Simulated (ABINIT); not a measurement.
## Beyond one shot: InP (F-43m)

Wanted: G0W0 and self-consistent gaps of InP (F-43m), with the cost of the cycles.

Calculated with ABINIT 10.8.3; LDA and many-body steps on it, plane waves.

Most raw output is cut from this account.

### 1. Starting point

The structure is cubic, space group F-43m (No. 216). The conventional cell has a = 5.869 Å, b = 5.869 Å, c = 5.869 Å, α = 90.00°, β = 90.00°, γ = 90.00°. In has 4 P at 2.54 Å nearest. P has 4 In at 2.54 Å nearest. Farther neighbours are not listed.

The cell and positions come from the Crystallography Open Database and are kept as given unless a step says otherwise.

### 2. Empty states on the mesh, 4×4×4 mesh, 264 bands

This step: ABINIT 10.8.3; DFT, LDA, plane waves, norm-conserving pseudopotentials.

The sums over transitions need many empty states on a uniform mesh; this step solves for them.

run.abi

```
acell 3*1.0 Angstrom
rprim 
  -0.000000000000 2.934350000000 2.934350000000
  2.934350000000 -0.000000000000 2.934350000000
  2.934350000000 2.934350000000 -0.000000000000
ntypat 2
znucl 49 15
natom 2
typat 1 2
xred 
  0.000000000000 0.000000000000 0.000000000000
  0.250000000000 0.250000000000 0.250000000000
pp_dirpath "pseudos"
pseudos "In.upf, P.upf"
ecut 33
ngkpt 4 4 4
nshiftk 1
shiftk 0 0 0
kptopt 1
chksymbreak 0
irdden 1
istwfk *1
nband 264
prtvol 0
optdriver 6
gwr_task "HDIAGO"
paral_kgb 0
occopt 1
indata_prefix "in"
outdata_prefix "out"
tmpdata_prefix "tmp"
```

On the command line:

```console
> OMP_NUM_THREADS=1 mpirun -n 4 abinit run.abi > log
```

The job ended after 53 s (4 MPI ranks of Arm Neoverse V1, shared host; peak memory 2.3 GiB).

Numbers from this step:

* gap: 0.4573 eV
* k of the valence top: 0, 0, 0
* k of the conduction bottom: 0, 0, 0
* least direct gap: 0.4573 eV
* k points computed: 8
* lowest point of the top converged band, above the valence top: 149.7304 eV

On this mesh the gap is 0.457 eV.

The density comes from a self-consistent run that is not shown.

### 3. Screening, 4×4×4 mesh, 256 bands, screening to 244.9 eV

The RPA dielectric matrix is built and inverted for each q.

This step: RPA screening on LDA, plane waves, norm-conserving pseudopotentials.

Edit run.abi of step 2 so:

```diff
@@ -20,10 +20,11 @@
 chksymbreak 0
-irdden 1
 istwfk *1
-nband 264
-prtvol 0
-optdriver 6
-gwr_task "HDIAGO"
-paral_kgb 0
 occopt 1
+irdwfk 1
+optdriver 3
+nband 256
+ecuteps 9
+inclvkb 2
+awtr 1
+symchi 1
 indata_prefix "in"
```

Elapsed: 2.4 min, on 4 MPI ranks; peak memory 1.7 GiB; 9.5 min of CPU time.

This step gave:

- ε∞ with local fields, on this mesh, along the program's q direction: 125.3
- the same without local fields: 133.1
- plasma frequency: 26.64 eV
- plane waves in the screening matrix: 459

Local fields lower ε∞ by 6 %. The value itself is an artefact of the mesh, where one narrow direct gap carries too much weight.

### 4. G0W0

The self-energy is evaluated for the states that the input lists, and the levels follow from it, in one-shot runs by the linearised quasiparticle equation.

This step: G0W0 on LDA, plane waves, norm-conserving pseudopotentials.

Edit run.abi of step 3 so:

```diff
@@ -23,8 +23,19 @@
 irdwfk 1
-optdriver 3
+optdriver 4
 nband 256
+gwcalctyp 0
+ecutsigx 33
+symsigma 1
+nkptgw 3
+kptgw 
+  0.0000000000 0.0000000000 0.0000000000
+  0.5000000000 0.0000000000 0.0000000000
+  0.5000000000 0.5000000000 0.0000000000
+bdgw 
+  11 17
+  12 16
+  12 15
 ecuteps 9
-inclvkb 2
-awtr 1
-symchi 1
+irdscr 1
+ppmodel 1
 indata_prefix "in"
```

It took 1.9 min on 4 MPI ranks; peak memory 1.9 GiB.

This step gave:

```
G0W0 gap on the points computed              : 1.311 eV
starting gap on the mesh                     : 0.4573 eV
k of the valence top                         : 0, 0, 0
k of the conduction bottom                   : 0, 0, 0
Z at the valence top                         : 0.774
Z at the conduction bottom                   : 0.788
least direct G0W0 gap on the computed points : 1.311 eV
```

The gap on the mesh goes from 0.46 eV to 1.31 eV, a correction of +0.85 eV.

### 5. evGW0, cycle 1

This step: evGW0 on LDA, plane waves, norm-conserving pseudopotentials.

Edit run.abi of step 4 so:

```diff
@@ -25,14 +25,24 @@
 nband 256
-gwcalctyp 0
+gwcalctyp 10
 ecutsigx 33
 symsigma 1
-nkptgw 3
+nkptgw 8
 kptgw 
   0.0000000000 0.0000000000 0.0000000000
+  0.2500000000 0.0000000000 0.0000000000
   0.5000000000 0.0000000000 0.0000000000
+  0.2500000000 0.2500000000 0.0000000000
+  0.5000000000 0.2500000000 0.0000000000
+  -0.2500000000 0.2500000000 0.0000000000
   0.5000000000 0.5000000000 0.0000000000
+  -0.2500000000 0.5000000000 0.2500000000
 bdgw 
-  11 17
-  12 16
-  12 15
+  11 23
+  11 23
+  11 23
+  11 23
+  11 23
+  11 23
+  11 23
+  11 23
 ecuteps 9
```

It took 21 min on 4 MPI ranks; peak memory 2.1 GiB.

This step gave:

```yaml
quasiparticle_gap_on_the_mesh: 1.556 eV
gap_of_the_density_functional_on_the_mesh: 0.4573 eV
k_of_the_valence_top: 0, 0, 0
k_of_the_conduction_bottom: 0, 0, 0
z_at_the_valence_top: 0.774
z_at_the_conduction_bottom: 0.788
least_direct_quasiparticle_gap_on_the_computed_points: 1.556 eV
```

Against G0W0 in ABINIT (4×4×4 mesh, 256 bands, screening to 244.9 eV, Godby-Needs plasmon pole), the gap moves by +0.245 eV. This first cycle still uses the starting levels; it takes the full correction, at all points of the mesh, and its linearised value is 1.311 eV.

### 6. evGW0, cycle 2

The corrected levels of the last cycle go back in.

Edit run.abi of step 5 so:

```diff
@@ -50,2 +50,3 @@
 ppmodel 1
+irdqps 1
 indata_prefix "in"
```

It took 21 min on 4 MPI ranks; peak memory 2.1 GiB.

This step gave:

- quasiparticle gap on the mesh: 1.392 eV
- gap of the density functional on the mesh: 0.4573 eV
- k of the valence top: 0, 0, 0
- k of the conduction bottom: 0, 0, 0
- least direct quasiparticle gap on the computed points: 1.392 eV

Against the cycle before, the gap moves by −0.164 eV.

### 7. evGW0, cycle 3

run.abi is that of step 6.

The job ended after 21 min (4 MPI ranks; peak memory 2.1 GiB; 85 min of CPU time).

Numbers from this step:

| Quantity | Value |
| --- | --- |
| quasiparticle gap on the mesh | 1.417 eV |
| gap of the density functional on the mesh | 0.4573 eV |
| k of the valence top | 0, 0, 0 |
| k of the conduction bottom | 0, 0, 0 |
| least direct quasiparticle gap on the computed points | 1.417 eV |

Against the cycle before, the gap moves by +0.025 eV.

### 8. evGW0, cycle 4

run.abi is that of step 7.

It took 21 min on 4 MPI ranks; peak memory 2.1 GiB; 84 min of CPU time.

Numbers from this step:

```yaml
quasiparticle_gap_on_the_mesh: 1.414 eV
gap_of_the_density_functional_on_the_mesh: 0.4573 eV
k_of_the_valence_top: 0, 0, 0
k_of_the_conduction_bottom: 0, 0, 0
least_direct_quasiparticle_gap_on_the_computed_points: 1.414 eV
```

Against the cycle before, the gap moves by −0.003 eV.

### 9. Screening, 4×4×4 mesh, 256 bands, screening to 244.9 eV

This step: RPA screening on LDA, plane waves, norm-conserving pseudopotentials.

run.abi

```
acell 3*1.0 Angstrom
rprim 
  -0.000000000000 2.934350000000 2.934350000000
  2.934350000000 -0.000000000000 2.934350000000
  2.934350000000 2.934350000000 -0.000000000000
ntypat 2
znucl 49 15
natom 2
typat 1 2
xred 
  0.000000000000 0.000000000000 0.000000000000
  0.250000000000 0.250000000000 0.250000000000
pp_dirpath "pseudos"
pseudos "In.upf, P.upf"
ecut 33
ngkpt 4 4 4
nshiftk 1
shiftk 0 0 0
kptopt 1
chksymbreak 0
istwfk *1
occopt 1
irdwfk 1
optdriver 3
nband 256
ecuteps 9
inclvkb 2
awtr 1
symchi 1
gwcalctyp 10
mbpt_sciss 0.900 eV
nqptdm 1
qptdm 
  0 0 0
indata_prefix "in"
outdata_prefix "out"
tmpdata_prefix "tmp"
```

Wall time 17 s (4 MPI ranks); peak memory 1.5 GiB.

This step gave:

- ε∞ with local fields, on this mesh, along the program's q direction: 51.26
- the same without local fields: 53.05
- plasma frequency: 26.64 eV
- plane waves in the screening matrix: 459

This screening uses the functional's bands under a rigid shift, the mean opening of the cycle before.

### 10. Screening, 4×4×4 mesh, 256 bands, screening to 244.9 eV

This step: RPA screening on LDA from quasiparticle energies, plane waves, norm-conserving pseudopotentials.

Edit run.abi of step 9 so:

```diff
@@ -29,7 +29,13 @@
 symchi 1
+irdqps 1
 gwcalctyp 10
-mbpt_sciss 0.900 eV
-nqptdm 1
+nqptdm 7
 qptdm 
-  0 0 0
+  0.2500000000 0.0000000000 0.0000000000
+  0.5000000000 0.0000000000 0.0000000000
+  0.2500000000 0.2500000000 0.0000000000
+  0.5000000000 0.2500000000 0.0000000000
+  -0.2500000000 0.2500000000 0.0000000000
+  0.5000000000 0.5000000000 0.0000000000
+  -0.2500000000 0.5000000000 0.2500000000
 indata_prefix "in"
```

mrgscr.stdin

```
2
merged
q0_SCR
out_SCR
1
```

On the command line:

```console
> OMP_NUM_THREADS=1 mpirun -n 4 abinit run.abi > log; mrgscr < mrgscr.stdin
```

Run time: 2.1 min. Hardware: 4 MPI ranks; peak memory 1.7 GiB.

This step gave:

* plasma frequency: 26.64 eV
* plane waves in the screening matrix: 459

This screening reads the quasiparticle levels of the cycle before.

### 11. evGW, cycle 1

This step: evGW on LDA, plane waves, norm-conserving pseudopotentials.

Edit run.abi of step 10 so:

```diff
@@ -23,12 +23,10 @@
 irdwfk 1
-optdriver 3
+optdriver 4
 nband 256
-ecuteps 9
-inclvkb 2
-awtr 1
-symchi 1
-irdqps 1
 gwcalctyp 10
-nqptdm 7
-qptdm 
+ecutsigx 33
+symsigma 1
+nkptgw 8
+kptgw 
+  0.0000000000 0.0000000000 0.0000000000
   0.2500000000 0.0000000000 0.0000000000
@@ -40,2 +38,15 @@
   -0.2500000000 0.5000000000 0.2500000000
+bdgw 
+  11 23
+  11 23
+  11 23
+  11 23
+  11 23
+  11 23
+  11 23
+  11 23
+ecuteps 9
+irdscr 1
+ppmodel 1
+irdqps 1
 indata_prefix "in"
```

On the command line:

```console
> OMP_NUM_THREADS=1 mpirun -n 4 abinit run.abi > log
```

Run time: 21 min. Hardware: 4 MPI ranks; peak memory 2.1 GiB; 85 min of CPU time.

Numbers from this step:

* quasiparticle gap on the mesh: 1.498 eV
* gap of the density functional on the mesh: 0.4573 eV
* k of the valence top: 0, 0, 0
* k of the conduction bottom: 0, 0, 0
* least direct quasiparticle gap on the computed points: 1.498 eV

Against G0W0 in ABINIT (4×4×4 mesh, 256 bands, screening to 244.9 eV, Godby-Needs plasmon pole), the gap moves by +0.187 eV.

### 12. Screening, 4×4×4 mesh, 256 bands, screening to 244.9 eV

This step: RPA screening on LDA, plane waves, norm-conserving pseudopotentials.

run.abi

```
acell 3*1.0 Angstrom
rprim 
  -0.000000000000 2.934350000000 2.934350000000
  2.934350000000 -0.000000000000 2.934350000000
  2.934350000000 2.934350000000 -0.000000000000
ntypat 2
znucl 49 15
natom 2
typat 1 2
xred 
  0.000000000000 0.000000000000 0.000000000000
  0.250000000000 0.250000000000 0.250000000000
pp_dirpath "pseudos"
pseudos "In.upf, P.upf"
ecut 33
ngkpt 4 4 4
nshiftk 1
shiftk 0 0 0
kptopt 1
chksymbreak 0
istwfk *1
occopt 1
irdwfk 1
optdriver 3
nband 256
ecuteps 9
inclvkb 2
awtr 1
symchi 1
gwcalctyp 10
mbpt_sciss 1.015 eV
nqptdm 1
qptdm 
  0 0 0
indata_prefix "in"
outdata_prefix "out"
tmpdata_prefix "tmp"
```

Elapsed: 18 s, on 4 MPI ranks; peak memory 1.4 GiB.

This step gave:

```
ε∞ with local fields, on this mesh, along the program's q direction : 48.02
the same without local fields                                       : 49.66
plasma frequency                                                    : 26.64 eV
plane waves in the screening matrix                                 : 459
```

This screening uses the functional's bands under a rigid shift, the mean opening of the cycle before.

### 13. Screening, 4×4×4 mesh, 256 bands, screening to 244.9 eV

This step: RPA screening on LDA from quasiparticle energies, plane waves, norm-conserving pseudopotentials.

Edit run.abi of step 12 so:

```diff
@@ -29,7 +29,13 @@
 symchi 1
+irdqps 1
 gwcalctyp 10
-mbpt_sciss 1.015 eV
-nqptdm 1
+nqptdm 7
 qptdm 
-  0 0 0
+  0.2500000000 0.0000000000 0.0000000000
+  0.5000000000 0.0000000000 0.0000000000
+  0.2500000000 0.2500000000 0.0000000000
+  0.5000000000 0.2500000000 0.0000000000
+  -0.2500000000 0.2500000000 0.0000000000
+  0.5000000000 0.5000000000 0.0000000000
+  -0.2500000000 0.5000000000 0.2500000000
 indata_prefix "in"
```

mrgscr.stdin is that of step 10.

On the command line:

```console
> OMP_NUM_THREADS=1 mpirun -n 4 abinit run.abi > log; mrgscr < mrgscr.stdin
```

Run time: 2.2 min. Hardware: 4 MPI ranks; peak memory 1.7 GiB.

This step gave:

```
plasma frequency                    : 26.64 eV
plane waves in the screening matrix : 459
```

This screening reads the quasiparticle levels of the cycle before.

### 14. evGW, cycle 2

This step: evGW on LDA, plane waves, norm-conserving pseudopotentials.

Edit run.abi of step 13 so:

```diff
@@ -23,12 +23,10 @@
 irdwfk 1
-optdriver 3
+optdriver 4
 nband 256
-ecuteps 9
-inclvkb 2
-awtr 1
-symchi 1
-irdqps 1
 gwcalctyp 10
-nqptdm 7
-qptdm 
+ecutsigx 33
+symsigma 1
+nkptgw 8
+kptgw 
+  0.0000000000 0.0000000000 0.0000000000
   0.2500000000 0.0000000000 0.0000000000
@@ -40,2 +38,15 @@
   -0.2500000000 0.5000000000 0.2500000000
+bdgw 
+  11 23
+  11 23
+  11 23
+  11 23
+  11 23
+  11 23
+  11 23
+  11 23
+ecuteps 9
+irdscr 1
+ppmodel 1
+irdqps 1
 indata_prefix "in"
```

On the command line:

```console
> OMP_NUM_THREADS=1 mpirun -n 4 abinit run.abi > log
```

Wall time 21 min (4 MPI ranks); peak memory 2.1 GiB.

Numbers from this step:

- quasiparticle gap on the mesh: 1.5 eV
- gap of the density functional on the mesh: 0.4573 eV
- k of the valence top: 0, 0, 0
- k of the conduction bottom: 0, 0, 0
- least direct quasiparticle gap on the computed points: 1.5 eV

Against the cycle before, the gap moves by +0.002 eV.

### 15. The runs together

Times are wall times on 4 MPI ranks of Arm Neoverse V1, shared host, good to a factor of about two. A run's time includes the screening step that it read.

| run | mesh | bands | screening cutoff (eV) | DFT gap (eV) | gap on the mesh (eV) | direct (eV) | ε∞ used | time |
| --- | --- | --- | --- | --- | --- | --- | --- | --- |
| G0W0 | 4×4×4 | 256 | 244.9 | 0.457 | 1.311 | 1.311 | 125.32 | 4.3 min |
| evGW0, cycle 1 | 4×4×4 | 256 | 244.9 | 0.457 | 1.556 | 1.556 | 125.32 | 23 min |
| evGW0, cycle 2 | 4×4×4 | 256 | 244.9 | 0.457 | 1.392 | 1.392 | 125.32 | 23 min |
| evGW0, cycle 3 | 4×4×4 | 256 | 244.9 | 0.457 | 1.417 | 1.417 | 125.32 | 24 min |
| evGW0, cycle 4 | 4×4×4 | 256 | 244.9 | 0.457 | 1.414 | 1.414 | 125.32 | 23 min |
| evGW, cycle 1 | 4×4×4 | 256 | 244.9 | 0.457 | 1.498 | 1.498 | 51.26 | 24 min |
| evGW, cycle 2 | 4×4×4 | 256 | 244.9 | 0.457 | 1.500 | 1.500 | 48.02 | 24 min |

### 16. Summary of results

| Item | Value |
| --- | --- |
| G0W0 | 1.311 eV |
| evGW0, cycle 1 | 1.556 eV |
| evGW0, cycle 2 | 1.392 eV |
| evGW0, cycle 3 | 1.417 eV |
| evGW0, cycle 4 | 1.414 eV |
| evGW, cycle 1 | 1.498 eV |
| evGW, cycle 2 | 1.500 eV |
| known limits | not at the basis limit; mesh may overstate the screening; screening runs away on this mesh; no spin-orbit coupling; coarse k mesh |

**Reading.** Only the bands that the input lists are updated; the others, empty or deep, keep the functional's energies or take a rigid shift. The evGW loop starts from the last levels of evGW0, so its cycles and time come on top of those. evGW0 ends at 1.41 eV, +0.10 eV from G0W0, after 4 cycles that took 84 min beside the first screening; the last moved the gap by 0.003 eV. evGW ends at 1.50 eV, +0.19 eV from G0W0, after 2 cycles that took 47 min beside the first screening; the last moved the gap by 0.002 eV. The first cycle of evGW0 takes the full correction, without the factor Z, so it overshoots the one-shot value. Bands and cutoff are finite, so the gap is not at the basis limit. The miss can reach some tenths of an eV and take either sign; the mesh is an error of its own. The 4×4×4 mesh is coarse for this cell, which bears on the long-range parts of exchange and screening. For the LDA start: The RPA ε∞ on this mesh reaches over 25; with a narrow direct gap a coarse mesh can overstate it, and the correction is then too small. For the LDA start: On this mesh the RPA ε∞ passes 90, more than nearly any semiconductor shows; a coarse mesh does this where one point with a narrow direct gap carries much weight. The screening is then too strong, and the G0W0 gap should not be taken as the material's. In the updated screening the q = 0 part is built from Kohn-Sham bands under a rigid shift, the other q from the quasiparticle levels. The many-body steps are scalar-relativistic: spin-orbit coupling is not in them.

[Paths, hosts, dates, memory and timing lines, banners, echoed tables and standing remarks are left out of the program output.]

[Logs are printed without paths, hosts, clocks, repeated set-up lines and the standing remarks that a program may print on its own settings, such as how far it seeks lower states.]

[Runs of the session that timed out or met a known fault of the program may be left out.]

[Hosts, paths, dates, database ids (printed as entryN), source tags and the programs' standing remarks are cut or masked in the printed files.]

[G0W0 gaps are taken among the corrected bands and points alone; a level outside them can change the order at an edge.]

[Where the unnamed code stands beside ABINIT at settings called matched, ABINIT's density can come from a denser mesh and the files from another edition; pairs whose starting gaps differed by over 0.03 eV were left out, so agreement reads better than it is.]
